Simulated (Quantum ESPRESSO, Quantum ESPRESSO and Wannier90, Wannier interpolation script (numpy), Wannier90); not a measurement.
# Al: Hall response under strain

How sensitive is the Hall response of Al to the lattice?

Calculated with Quantum ESPRESSO and Wannier90; PBE, plane waves, spinors with spin–orbit coupling; Wannier interpolation.

**1. The starting structure**

It takes space group Fm-3m (No. 225, cubic). The conventional cell has a = 4.050 Å, b = 4.050 Å, c = 4.050 Å, α = 90.00°, β = 90.00°, γ = 90.00°. Nearest to Al lie 12 Al at 2.86 Å.

The cell is taken from the Crystallography Open Database. 

**2. The state with spin–orbit coupling, Quantum ESPRESSO**

Without spin–orbit coupling the spin Hall conductivity of a non-magnetic crystal vanishes, so the run uses two-component states. It also sets the energy scale for the windows of the Wannier step.

File scf.in:

```
&control
  calculation = 'scf', prefix = 'w', outdir = './tmp', pseudo_dir = './pseudo'
/
&system
  ibrav = 0, nat = 1, ntyp = 1
  ecutwfc = 34
  occupations = 'smearing', smearing = 'fd', degauss = 0.003675
  nbnd = 11
  noncolin = .true., lspinorb = .true.
/
&electrons
  conv_thr = 1e-09, mixing_beta = 0.4, mixing_mode = 'plain', electron_maxstep = 100
/
CELL_PARAMETERS angstrom
 0.00000000 2.02480500 2.02480500
 2.02480500 0.00000000 2.02480500
 2.02480500 2.02480500 0.00000000
ATOMIC_SPECIES
 Al 1.0 Al.upf
ATOMIC_POSITIONS crystal
 Al 0.00000000 0.00000000 0.00000000
K_POINTS automatic
 9 9 9 0 0 0
```

Run with:

```sh
$ OMP_NUM_THREADS=1 mpirun -n 4 pw.x -nk 4 -in scf.in > scf.out
```

Output:

```text
[excerpt: banner, timings and solver notes left out]
Program PWSCF v.7.5 starts
     bravais-lattice index     =            0
     lattice parameter (alat)  =       5.4112  a.u.
     unit-cell volume          =     112.0408 (a.u.)^3
     number of atoms/cell      =            1
     number of atomic types    =            1
     number of electrons       =         3.00
     number of Kohn-Sham states=           11
[...]
Called by electrons:
     Called by c_bands:
     Called by *egterg:
     Called by h_psi:
                                        0.00s GPU  (     310 calls)
     General routines
     Parallel routines
=------------------------------------------------------------------------------=
   JOB DONE.
=------------------------------------------------------------------------------=
=------------------------------------------------------------------------------=
   JOB DONE.
=------------------------------------------------------------------------------=
[key lines of the parts left out:]
!    total energy              =      -4.63297028 Ry
the Fermi energy is     7.8390 ev
convergence has been achieved in   6 iterations
```

The job ended after 2.3 s (4 MPI ranks of Arm Neoverse V1, shared host; 8.4 s of CPU time).

Numbers from this step:

* Fermi energy: 7.839 eV

The run, held to time reversal, converged; its Fermi energy lies at 7.84 eV on this program's zero.

**3. States on the Wannier mesh**

This interface needs every point of a uniform mesh, without symmetry, and many empty states for the outer window.

File nscf.in:

```
&control
  calculation = 'nscf', prefix = 'w', outdir = './tmp', pseudo_dir = './pseudo', verbosity = 'low'
/
&system
  ibrav = 0, nat = 1, ntyp = 1
  ecutwfc = 34
  occupations = 'smearing', smearing = 'fd', degauss = 0.003675
  nbnd = 14
  noncolin = .true., lspinorb = .true.
  nosym = .true., noinv = .true.
/
&electrons
  conv_thr = 1e-09, mixing_beta = 0.4, mixing_mode = 'plain', electron_maxstep = 100, diago_full_acc = .true.
/
CELL_PARAMETERS angstrom
 0.00000000 2.02480500 2.02480500
 2.02480500 0.00000000 2.02480500
 2.02480500 2.02480500 0.00000000
ATOMIC_SPECIES
 Al 1.0 Al.upf
ATOMIC_POSITIONS crystal
 Al 0.00000000 0.00000000 0.00000000
K_POINTS crystal
216
 0.0000000000 0.0000000000 0.0000000000 0.00462963
 0.0000000000 0.0000000000 0.1666666667 0.00462963
 0.0000000000 0.0000000000 0.3333333333 0.00462963
 ... (the rest of the uniform mesh)
```

Run with:

```sh
$ OMP_NUM_THREADS=1 mpirun -n 4 pw.x -nk 4 -in nscf.in > nscf.out
```

Output:

```text
[excerpt: banner, timings and solver notes left out]
[banner, memory and clock lines left out]
     bravais-lattice index     =            0
     lattice parameter (alat)  =       5.4112  a.u.
     unit-cell volume          =     112.0408 (a.u.)^3
     number of atoms/cell      =            1
     number of atomic types    =            1
     number of electrons       =         3.00
     number of Kohn-Sham states=           14
     kinetic-energy cutoff     =      34.0000  Ry
     charge density cutoff     =     136.0000  Ry
[...]
Band Structure Calculation
     c_bands:  2 eigenvalues not converged
     c_bands:  2 eigenvalues not converged
     c_bands:  2 eigenvalues not converged
     c_bands:  2 eigenvalues not converged
     End of band structure calculation
     Number of k-points >= 100: set verbosity='high' to print the bands.
     the Fermi energy is     8.2268 ev
     (compare with:     7.8390 eV, computed in scf)
     XML data file, pseudopotentials, collected wavefunctions
                                        0.00s GPU  (    3075 calls)
                                        0.00s GPU  (    3075 calls)
```

It took 17 s on 4 MPI ranks.

**4. The interface to Wannier90**

Overlaps between neighbouring points give spreads and the position operator; the spin matrices serve the spin current.

File pw2wan.in:

```
&inputpp
  outdir = './tmp', prefix = 'w', seedname = 'w'
  write_mmn = .true., write_amn = .true., write_spn = .true., spn_formatted = .true.
/
```

Run with:

```sh
$ OMP_NUM_THREADS=1 mpirun -n 4 pw2wannier90.x -in pw2wan.in > pw2wannier90.out
```

Output:

```text
[excerpt: banner, timings and solver notes left out]
[banner, memory and clock lines left out]
     Reading nscf_save data
     ./tmp/w.save/
     IMPORTANT: XC functional enforced from input :
     Exchange-correlation= PBE
                           (   1   4   3   4   0   0   0)
     Any further DFT definition will be discarded
     Please, verify this is what you really want
     Reading collected, re-writing distributed wavefunctions
      Spin CASE ( non-collinear )
  Wannier mode is: standalone
  -----------------
  *** Reading nnkp
  -----------------
[...]
0.000000    0.000000    0.000000  1  1  1    1.000000
[... cut ...]
  *** Compute  A projections
  Number of local k points =      216
  AMN calculated
  ---------------
  *** Compute  M
  ---------------
  Number of local k points =      216
  MMN calculated
  ------------------
  *** Compute  Spin
  ------------------
  Number of local k points =      216
  SPIN calculated
  *** Orbital terms are not computed
  *** SHC terms are not computed
  ----------------
  *** Write bands
  ----------------
  *** Plot info is not printed
  *** Parity info is not printed
  ------------
  *** Stop pp
  ------------
     Internal routines:
     Internal routines:
```

The job ended after 4.2 s (4 MPI ranks; 17 s of CPU time).

**5. Wannier90**

The subspace is chosen for smoothness across the zone with the frozen states kept; with no localisation steps the functions are the projections of the trial orbitals on that subspace.

File w.win:

```
num_wann = 8
num_bands = 14
dis_win_max = 21.88
dis_froz_max = 10.1
dis_num_iter = 40
dis_conv_tol = 1e-7
dis_mix_ratio = 0.8
num_iter = 0
conv_tol = 1e-6
conv_window = 4
num_print_cycles = 50
guiding_centres = true
spinors = true
spn_formatted = true
write_u_matrices = true
begin projections
f=0.000000,0.000000,0.000000:s;p
end projections
begin unit_cell_cart
ang
 0.00000000 2.02480500 2.02480500
 2.02480500 0.00000000 2.02480500
 2.02480500 2.02480500 0.00000000
end unit_cell_cart
begin atoms_frac
Al 0.00000000 0.00000000 0.00000000
end atoms_frac
mp_grid = 6 6 6
begin kpoints
 0.0000000000 0.0000000000 0.0000000000
 0.0000000000 0.0000000000 0.1666666667
 0.0000000000 0.0000000000 0.3333333333
 ... (the rest of the uniform mesh)
end kpoints
```

Run with:

```sh
$ OMP_NUM_THREADS=1 mpirun -n 4 wannier90.x w > wannier90.out
```

Output:

```text
[excerpt: banners, tables of k-points and intermediate centres left out]
                                    SYSTEM
                                    ------
                              Lattice Vectors (Ang)
                    a_1     0.000000   2.024805   2.024805
                    a_2     2.024805   0.000000   2.024805
                    a_3     2.024805   2.024805   0.000000
                   Unit Cell Volume:      16.60273  (Ang^3)
                        Reciprocal-Space Vectors (Ang^-1)
                    b_1    -1.551553   1.551553   1.551553
[...]
 All done: wannier90 exiting
```

Numbers from this step:

| Quantity | Value |
| --- | --- |
| gauge-invariant spread | 13.71 Å² |
| diagonal spread | 2.639 Å² |
| off-diagonal spread | 10.48 Å² |
| total spread | 26.83 Å² |

**6. Interpolation on dense meshes**

The spin Berry curvature peaks sharply where spin–orbit coupling splits states near the Fermi energy, so the sum is repeated on finer meshes, and a temperature smooths the occupation step.

A script takes Wannier90's subspace and gauge as they are, with no iterations of its own, and reads the exact spin matrices. Pairs of states closer than 0.02 eV are damped in the spin and orbital sums (the key broadening serves the optics alone). Meshes are rounded to multiples of the Wannier mesh, and the results are averaged over the point group, which imposes its zeros and equalities. 

File berry.in:

```
seed = w
model = wannier90
reduce_mesh = true
fermi_energy = 7.83903
temperature = 300
threads = 4
electrons = 3
meshes = 42 42 42  90 90 90  132 132 132
outer_window = -3.43 21.88
frozen_window = -3.43 10.1
broadening = 0.2
```

Run with:

```sh
$ python berry.py berry.in
```

Output:

```text
Wannier interpolation of Berry-phase quantities

 bands 14, functions 8, k-points 216 (6 6 6), neighbours 8
 states in the outer window: 8 to 12; frozen: 2 to 6
 subspace: Omega_I = 13.7059 A^2 [...]; least singular value of the projections 5.59e-10; [...]; share on the trial orbitals 0.9386
 total spread 26.8257 A^2
   n      centre (A)                     spread (A^2)
   1    0.0000    0.0000    0.0000     2.4723
   2    0.0000    0.0000    0.0000     2.4723
   3    0.0000    0.0000    0.0000     3.6858
   4    0.0000    0.0562    0.0000     3.5724
   5   -0.0281   -0.0281   -0.0281     3.6184
   6   -0.0281    0.0281    0.0281     3.6607
[...]
sums are averaged over 96 operations of the point group (48 with time reversal)
 Fermi level of the model for 3 electrons at 300 K: 7.7373 eV (-102 meV from the typed one)
 model ready after 1 s

 anomalous Hall conductivity at the Fermi level (S/cm)
   mesh            T = 0: yz          zx          xy    |  T: yz          zx          xy       seconds   points summed
   42   42   42          0.0         0.0         0.0  |         0.0         0.0         0.0       2.6     74088
   90   90   90          0.0         0.0         0.0  |         0.0         0.0         0.0       1.0     25920
  132  132  132          0.0         0.0         0.0  |         0.0         0.0         0.0       2.5     70848
 mesh 42 42 42: spin Hall z:xy x:yz y:zx     -25.1     -25.1     -25.1; orbital   -1374.4   -1374.4   -1374.4; Nernst   0.000   0.000   0.000
 mesh 90 90 90: spin Hall z:xy x:yz y:zx     -27.9     -27.9     -27.9; orbital   -1363.2   -1363.2   -1363.2; Nernst   0.000   0.000   0.000
 mesh 132 132 132: spin Hall z:xy x:yz y:zx     -36.7     -36.7     -36.7; orbital   -1361.0   -1361.0   -1361.0; Nernst   0.000   0.000   0.000
 largest part removed by the averaging on the shifted mesh 42 42 42 (noise of model and mesh): ahc 0, shc 1, ohc 92

 at the Fermi level, T = 300 K: states below 3.000, density of states 0.351 /eV a cell
[...]
plasma energies xx yy zz (eV):   11.940   11.940   11.940
[...]
spin Hall conductivity ((hbar/e) S/cm); rows current, columns field
   x         0.0        0.0        0.0
             0.0        0.0      -36.7
             0.0       36.7        0.0
   y         0.0        0.0       36.7
             0.0        0.0        0.0
           -36.7        0.0        0.0
   z         0.0      -36.7        0.0
            36.7        0.0        0.0
             0.0        0.0        0.0
 orbital (atom-centred) Hall conductivity ((hbar/e) S/cm); rows current, columns field
   x         0.0        0.0        0.0
             0.0        0.0    -1361.0
             0.0     1361.0        0.0
   y         0.0        0.0     1361.0
             0.0        0.0        0.0
         -1361.0        0.0        0.0
   z         0.0    -1361.0        0.0
          1361.0        0.0        0.0
             0.0        0.0        0.0
[...]
done after 7 s
```

Run time: 7.5 s. Hardware: 4 threads; peak memory 0.1 GiB.

The model could not be held against a path, so its sums are not taken as properties.

This step gave:

| Property | Result |
| --- | --- |
| least singular value of the projections | 5.59e-10 |

**7. The state with spin–orbit coupling, Quantum ESPRESSO**

The cell is changed (volume strain -0.060, counted from the unstrained cell), and the chain is run anew.

The cell differs from the one that the last finished run ended in (a 2.864 → 2.805 Å, b 2.864 → 2.805 Å, c 2.864 → 2.805 Å).

scf.in, as its differences from that of step 2:

```diff
@@ -14,5 +14,5 @@
 CELL_PARAMETERS angstrom
- 0.00000000 2.02480500 2.02480500
- 2.02480500 0.00000000 2.02480500
- 2.02480500 2.02480500 0.00000000
+ 0.00000000 1.98347085 1.98347085
+ 1.98347085 0.00000000 1.98347085
+ 1.98347085 1.98347085 0.00000000
 ATOMIC_SPECIES
```

Run with:

```sh
$ OMP_NUM_THREADS=1 mpirun -n 4 pw.x -nk 4 -in scf.in > scf.out
```

Output:

```text
[excerpt: banner, timings and solver notes left out]
[banner, memory and clock lines left out]
     bravais-lattice index     =            0
     lattice parameter (alat)  =       5.3008  a.u.
     unit-cell volume          =     105.3184 (a.u.)^3
     number of atoms/cell      =            1
     number of atomic types    =            1
     number of electrons       =         3.00
     number of Kohn-Sham states=           11
[...]
The total energy is F=E-TS. E is the sum of the following terms:
     one-electron contribution =       3.06137206 Ry
     hartree contribution      =       0.00821880 Ry
     xc contribution           =      -2.19661733 Ry
     ewald contribution        =      -5.50445224 Ry
     convergence has been achieved in   6 iterations
     XML data file, charge density, pseudopotentials, collected wavefunctions
                                        0.00s GPU  (     309 calls)
                                        0.00s GPU  (     309 calls)
[key lines of the parts left out:]
!    total energy              =      -4.63195384 Ry
the Fermi energy is     8.4929 ev
```

It took 1.4 s on 4 MPI ranks; 5.3 s of CPU time.

This step gave:

```
Fermi energy : 8.493 eV
```

The run, held to time reversal, converged; its Fermi energy lies at 8.49 eV on this program's zero.

**8. Wannier90**

Wannier90 is run for this member, with no localisation steps.

w.win, as its differences from that of step 5:

```diff
@@ -2,4 +2,4 @@
 num_bands = 14
-dis_win_max = 21.88
-dis_froz_max = 10.1
+dis_win_max = 23.31
+dis_froz_max = 11.02
 dis_num_iter = 40
@@ -20,5 +20,5 @@
 ang
- 0.00000000 2.02480500 2.02480500
- 2.02480500 0.00000000 2.02480500
- 2.02480500 2.02480500 0.00000000
+ 0.00000000 1.98347085 1.98347085
+ 1.98347085 0.00000000 1.98347085
+ 1.98347085 1.98347085 0.00000000
 end unit_cell_cart
```

Run with:

```sh
$ OMP_NUM_THREADS=1 mpirun -n 4 wannier90.x w > wannier90.out
```

Output:

```text
[excerpt: banners, tables of k-points and intermediate centres left out]
                                    SYSTEM
                                    ------
                              Lattice Vectors (Ang)
                    a_1     0.000000   1.983471   1.983471
                    a_2     1.983471   0.000000   1.983471
                    a_3     1.983471   1.983471   0.000000
                   Unit Cell Volume:      15.60657  (Ang^3)
                        Reciprocal-Space Vectors (Ang^-1)
                    b_1    -1.583886   1.583886   1.583886
[...]
 All done: wannier90 exiting
```

Read from the output:

```yaml
gauge_invariant_spread: 13.35 Å²
diagonal_spread: 2.602 Å²
off_diagonal_spread: 10.79 Å²
total_spread: 26.74 Å²
```

Interpolated by postw90 (geninterp) along a path through the zone, the model misses the run's bands near the Fermi energy by 258 meV r.m.s. (730 meV at most).

**9. Interpolation on dense meshes**

The same sums are made on Wannier90's model.

File berry.in:

```
seed = w
model = wannier90
reduce_mesh = true
fermi_energy = 8.49285
temperature = 300
threads = 4
electrons = 3
meshes = 42 42 42  90 90 90  138 138 138
outer_window = -3.21 23.31
frozen_window = -3.21 11.02
broadening = 0.2
```

Run with:

```sh
$ python berry.py berry.in
```

Output:

```text
Wannier interpolation of Berry-phase quantities

 bands 14, functions 8, k-points 216 (6 6 6), neighbours 8
 states in the outer window: 8 to 12; frozen: 2 to 6
 subspace: Omega_I = 13.3511 A^2 [...]; least singular value of the projections 1.77e-10; [...]; share on the trial orbitals 0.9344
 total spread 26.7388 A^2
   n      centre (A)                     spread (A^2)
   1    0.0000    0.0000    0.0000     2.5275
   2    0.0000    0.0000    0.0000     2.5275
   3   -0.0275    0.0275   -0.0275     3.6791
   4    0.0000    0.0000    0.0000     3.5707
   5    0.0000    0.0000    0.0551     3.6431
   6    0.0275    0.0275    0.0275     3.6616
[...]
sums are averaged over 96 operations of the point group (48 with time reversal)
 Fermi level of the model for 3 electrons at 300 K: 8.3635 eV (-129 meV from the typed one)
 model ready after 1 s

 anomalous Hall conductivity at the Fermi level (S/cm)
   mesh            T = 0: yz          zx          xy    |  T: yz          zx          xy       seconds   points summed
   42   42   42          0.0         0.0         0.0  |         0.0         0.0         0.0       2.6     74088
   90   90   90          0.0         0.0         0.0  |         0.0         0.0         0.0       1.0     25920
  138  138  138          0.0         0.0         0.0  |         0.0         0.0         0.0       2.7     78624
 mesh 42 42 42: spin Hall z:xy x:yz y:zx     -22.8     -22.8     -22.8; orbital   -1218.1   -1218.1   -1218.1; Nernst   0.000   0.000   0.000
 mesh 90 90 90: spin Hall z:xy x:yz y:zx     -25.9     -25.9     -25.9; orbital   -1217.0   -1217.0   -1217.0; Nernst   0.000   0.000   0.000
 mesh 138 138 138: spin Hall z:xy x:yz y:zx     -57.2     -57.2     -57.2; orbital   -1223.9   -1223.9   -1223.9; Nernst   0.000   0.000   0.000
 largest part removed by the averaging on the shifted mesh 42 42 42 (noise of model and mesh): ahc 0, shc 0, ohc 57

 at the Fermi level, T = 300 K: states below 3.000, density of states 0.329 /eV a cell
[...]
plasma energies xx yy zz (eV):   12.086   12.086   12.086
[...]
spin Hall conductivity ((hbar/e) S/cm); rows current, columns field
   x         0.0        0.0        0.0
             0.0        0.0      -57.2
             0.0       57.2        0.0
   y         0.0        0.0       57.2
             0.0        0.0        0.0
           -57.2        0.0        0.0
   z         0.0      -57.2        0.0
            57.2        0.0        0.0
             0.0        0.0        0.0
 orbital (atom-centred) Hall conductivity ((hbar/e) S/cm); rows current, columns field
   x         0.0        0.0        0.0
             0.0        0.0    -1223.9
             0.0     1223.9        0.0
   y         0.0        0.0     1223.9
             0.0        0.0        0.0
         -1223.9        0.0        0.0
   z         0.0    -1223.9        0.0
          1223.9        0.0        0.0
             0.0        0.0        0.0
[...]
done after 7 s
```

Run time: 7.6 s. Hardware: 4 threads; peak memory 0.1 GiB; 26 s of CPU time.

The model misses the run's bands near the Fermi energy by more than 50 meV r.m.s. or 400 meV, so its sums are not taken as properties.

This step gave:

```yaml
least_singular_value_of_the_projections: 1.77e-10
miss_along_the_path_near_the_fermi_energy_r_m_s: 0.2585 eV
miss_along_the_path_near_the_fermi_energy_largest: 0.7303 eV
```

**10. Summary of results**

```yaml
comparison: none obtained
```

What this shows: Fewer than two runs gave values that stand (unstrained: the model could not be checked on a path, volume strain -0.060: the model missed its limits, volume strain -0.030: the model could not be checked on a path, volume strain +0.030: the model could not be checked on a path and volume strain +0.060: the model could not be checked on a path), so the series gives no comparison.

[Logs and program files are shortened in this print: banners, set-up blocks, solver, clock and traceback lines can be left out without a mark of their own.]

[Logs are printed without paths, hosts, clocks, repeated set-up lines and the standing remarks that a program may print on its own settings, such as how far it seeks lower states.]

[Hosts, paths, dates, database ids (printed as entryN), source tags and the programs' standing remarks are cut or masked in the printed files.]

[Where a cell is said to come from a database of computed structures, the database is the Materials Project.]

[Lattice constants of own cells that a recipe calls measured were typed without a cited source.]
